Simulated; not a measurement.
# One crystal, many levels of theory: HfNCl (layers cut from the bulk crystal), part 2 of 2

Wanted: a ladder of band gaps for HfNCl (layers cut from the bulk crystal), cheapest first.

Density functionals, hybrids and G0W0, plane waves, PAW. Known limits of the many-body steps: not at the basis limit; coarse mesh for a sheet; no spin-orbit coupling.

So far. Step 5 (HSE06 on the 6×6×1 mesh): The gap stands +1.01 eV against PBE. Step 6 (PBE0 on the 6×6×1 mesh): The gap stands +1.74 eV against PBE.

In doubt: masses and optical values from hybrid runs of this build are listed as unsure (step 8), which bears on the screening that GW takes from such a start.

### Step 7. G0W0@PBE, 6×6×1 mesh, 470 empty bands, screening to 65 eV, PAW set soft_1 files

Now the one-shot GW correction: screening in the RPA, then the self-energy of the levels asked for. This step takes PAW set soft_1 files.

This step: G0W0 on PBE, plane waves, PAW; PAW set soft_1.

The input, input.yaml:

```yaml
crystal:
  lattice:
    - [3.5745666342, 0.0, 0.0]
    - [-1.7872833171, 3.0956655128, 0.0]
    - [0.0, 0.0, 35.7]
  atoms:
    - { symbol: Cl, position: [0.6085988833, 0.3914011167, 0.4126051116] }
    - { symbol: Hf, position: [0.9419322167, 0.0580677833, 0.4633982481] }
    - { symbol: "N", position: [0.27526555, 0.72473445, 0.4759285467] }
    - { symbol: "N", position: [0.9419322167, 0.0580677833, 0.5240714533] }
    - { symbol: Hf, position: [0.27526555, 0.72473445, 0.5366017519] }
    - { symbol: Cl, position: [0.6085988833, 0.3914011167, 0.5873948884] }
  periodic: [true, true, false]
kpoints:
  mp_grid: { grid: [6, 6, 1] }
hamiltonian:
  xc: pbe
  pseudopotentials: { kind: paw, paw: { folder: soft_1 } }
scf:
  occupations: { method: fixed }
  convergence: { dr2_threshold: 1.0e-10 }
gw:
  n_empty_bands: 470
  ecut_chi: 65.0
  qp_bands: [v2, c2]
  qp_kpoints: band_edges
  screening: { model: contour_deformation }
```

Launch:

```
$ dft run input.yaml --threads 4 --pin off --max-ram 17510MiB --backend cpu --events-out ev --progress --plain --runs-dir out
```

Numbers of over 12 decimals in the logs are rounded to 6 here.

The log of the run:

```text
[...]
Crystal: 6 atoms, lattice volume = 395.044 Å³
Basis set: ecut = 420 eV, 7613 PW (Γ)
Bands: 46, of which v1, the nominal top of the filled ones, is band 38 counted from 1 (37 counted from 0)
Symmetry: 12 space group operations
[...]
k-points: 7 of 36
[...]
1    40     -3.0186   -11.4412    -4.4268   -16.9658  0.7962    -1.9032    -1.9210  root
[...]
6    37     -7.9924   -21.6172     3.1828   -17.9081  0.7634    -8.5231    -8.5186  root
     6    38     -6.8752   -22.3422     3.0980   -18.9495  0.7730    -7.1709    -7.1698  root
     6    39     -4.3359   -11.7482    -3.5112   -16.2631  0.8048    -3.3214    -3.3323  root
     6    40     -3.1445   -11.1111    -4.2444   -16.3975  0.7998    -2.0869    -2.1025  root
[key lines of the parts left out:]
SCF converged after 13 iterations
Free energy (F): -34382.333239 eV
Fermi energy:    -6.706746 eV
```

It took 3.4 min on 4 threads of Arm Neoverse V2, shared host; peak memory 3.3 GiB.

Numbers from this step:

| Quantity | Value |
| --- | --- |
| bands summed | 508 |
| plane waves in the screening matrix | 497 |
| G0W0 gap on the mesh | 3.735 eV |
| k of the valence top | 0, 0, 0 |
| k of the conduction bottom | 0.3333, 0.3333, 0 |
| starting gap on the mesh | 2.371 eV |
| least direct G0W0 gap on the computed points | 3.838 eV |

The gap on the mesh goes from 2.37 eV to 3.74 eV, a correction of +1.36 eV. Between the two edge states, bare exchange in place of the xc potential would open the gap by 7.53 eV, and correlation takes back 6.16 eV.

### Step 8. G0W0@HSE06, 6×6×1 mesh, 218 empty bands, screening to 39 eV, PAW set soft_1 files

One-shot GW remembers its start. Another functional's orbitals and levels show by how much. Bands and cutoff are not those of the step before, so part of the change comes from them.

This step: G0W0 on HSE06, plane waves, PAW; PAW set soft_1.

Edit input.yaml of step 7 so:

```diff
@@ -16,3 +16,3 @@
 hamiltonian:
-  xc: pbe
+  xc: hse06
   pseudopotentials: { kind: paw, paw: { folder: soft_1 } }
@@ -20,6 +20,5 @@
   occupations: { method: fixed }
-  convergence: { dr2_threshold: 1.0e-10 }
 gw:
-  n_empty_bands: 470
-  ecut_chi: 65.0
+  n_empty_bands: 218
+  ecut_chi: 39.0
   qp_bands: [v2, c2]
```

The log of the run:

```text
[...]
Crystal: 6 atoms, lattice volume = 395.044 Å³
Basis set: ecut = 420 eV, 7613 PW (Γ)
Bands: 46, of which v1, the nominal top of the filled ones, is band 38 counted from 1 (37 counted from 0)
Symmetry: 12 space group operations
[...]
k-points: 7 of 36
[...]
SCF iter   8: F=-34382.339293 eV  HF=-34382.339482 eV  |F-HF|=1.89e-4  |Δ(HF+E_count)|=   2.68e-4  Δρ=1.73e-4  dr2=2.19e-4  ethr=1.87e-6  ⟨swp⟩=3.0  Hψ=744  notcnv=0
[...]
1    39     -2.5886   -10.5056    -3.6927   -15.2822  0.8346    -1.4938    -1.5047  root
     1    40     -2.5338   -11.0284    -3.8987   -16.0497  0.8307    -1.3989    -1.4113  root
[...]
6    37     -8.9084   -21.5873     3.1314   -18.6829  0.8033    -8.6820    -8.6815  root
     6    38     -7.7026   -22.3239     3.1126   -19.6381  0.8116    -7.2772    -7.2757  root
     6    39     -4.0589   -11.2000    -3.1658   -15.4655  0.8388    -2.9501    -2.9592  root
     6    40     -2.7176   -10.7416    -3.7441   -15.5568  0.8338    -1.6357    -1.6465  root
[key lines of the parts left out:]
Free energy (F): -34384.503743 eV
Fermi energy:    -7.437023 eV
```

Elapsed: 5.9 min, on 4 threads; peak memory 9.4 GiB; 22 min of CPU time.

Numbers from this step:

```
bands summed                                 : 256
plane waves in the screening matrix          : 211
G0W0 gap on the mesh                         : 4.190 eV
k of the valence top                         : 0, 0, 0
k of the conduction bottom                   : 0.3333, 0.3333, 0
starting gap on the mesh                     : 3.378 eV
least direct G0W0 gap on the computed points : 4.317 eV
```

Against the run with 6×6×1 mesh, 470 empty bands, screening to 65 eV, PAW set soft_1 files on PBE, the gap moves by +0.45 eV, while the start moved by +1.01 eV.

### Step 9. The ladder

Times are wall times on 4 threads of Arm Neoverse V2, shared host, good to a factor of about two. G0W0 rows are gaps on the mesh, lowered by the amount that the mesh misses the start's edges, a rough step that assumes the same correction there, and left as they are where G0W0 moved an edge. Each GW time includes its own self-consistent start, and the row with a band path holds that path's cost.

| level | mesh | empty bands, cutoff | gap (eV) | least direct gap (eV) | time |
| --- | --- | --- | --- | --- | --- |
| PBE | 6×6×1 | - | 2.37 | 2.54 | 5.5 s |
| PBE+SOC | 9×9×1 | - | 2.35 | 2.52 | 78 s |
| r2SCAN | 9×9×1 | - | 2.66 | 2.89 | 14 s |
| HSE06 | 6×6×1 | - | 3.38 | 3.64 | 1.9 min |
| PBE0 | 6×6×1 | - | 4.11 | 4.39 | 2 min |
| G0W0@PBE | 6×6×1 | 470, 65 eV | 3.73 | - | 3.4 min |
| G0W0@HSE06 | 6×6×1 | 218, 39 eV | 4.19 | - | 5.9 min |

### Step 10. Outcome

```json
{"PBE": "2.37 eV", "PBE+SOC": "2.35 eV", "r2SCAN": "2.66 eV", "HSE06": "3.38 eV", "PBE0": "4.11 eV", "G0W0@PBE": "3.73 eV (508 bands)", "G0W0@HSE06": "4.19 eV (256 bands)", "how G0W0 is read": "gap on the mesh, lowered by the amount that the mesh misses the start's edges, a rough step that assumes the same correction there", "known limits": "not at the basis limit; coarse mesh for a sheet; no spin-orbit coupling"}
```

What this shows: No functional comes within 0.25 eV of G0W0@PBE. Of the functionals, HSE06 lies nearest G0W0@PBE (−0.36 eV); PBE0 is about as near. The G0W0 values span 0.46 eV over their starting points, which themselves span 1.01 eV; the highest and lowest are at different counts of bands, so the spread is not like for like. PBE0 lies 0.73 eV above HSE06, from the long-range exchange that HSE06 screens away. Spin-orbit coupling changes the PBE gap by −0.02 eV; only rows marked SOC hold it. The G0W0 rows differ in bands and cutoff, so their differences hold a basis part of either sign. Bands and cutoff are finite, so the gap is not at the basis limit. The miss can reach some tenths of an eV and take either sign; the mesh is an error of its own. Mesh or cutoff lie under what a gap needs, so these runs test behaviour and cost; their gaps are not to be quoted. The mesh in the plane is coarse for a sheet; gap and any exciton binding can still move on denser ones.

[Paths, hosts, dates, memory and timing lines, banners, echoed tables and standing remarks are left out of the program output.]

[Logs are printed without paths, hosts, clocks, repeated set-up lines and the standing remarks that a program may print on its own settings, such as how far it seeks lower states.]

[Runs of the session that timed out or met a known fault of the program may be left out.]

[Cells called generated may have been cut or substituted from an entry of the Crystallography Open Database or the Materials Project.]

[Hosts, paths, dates, database ids (printed as entryN), source tags and the programs' standing remarks are cut or masked in the printed files.]
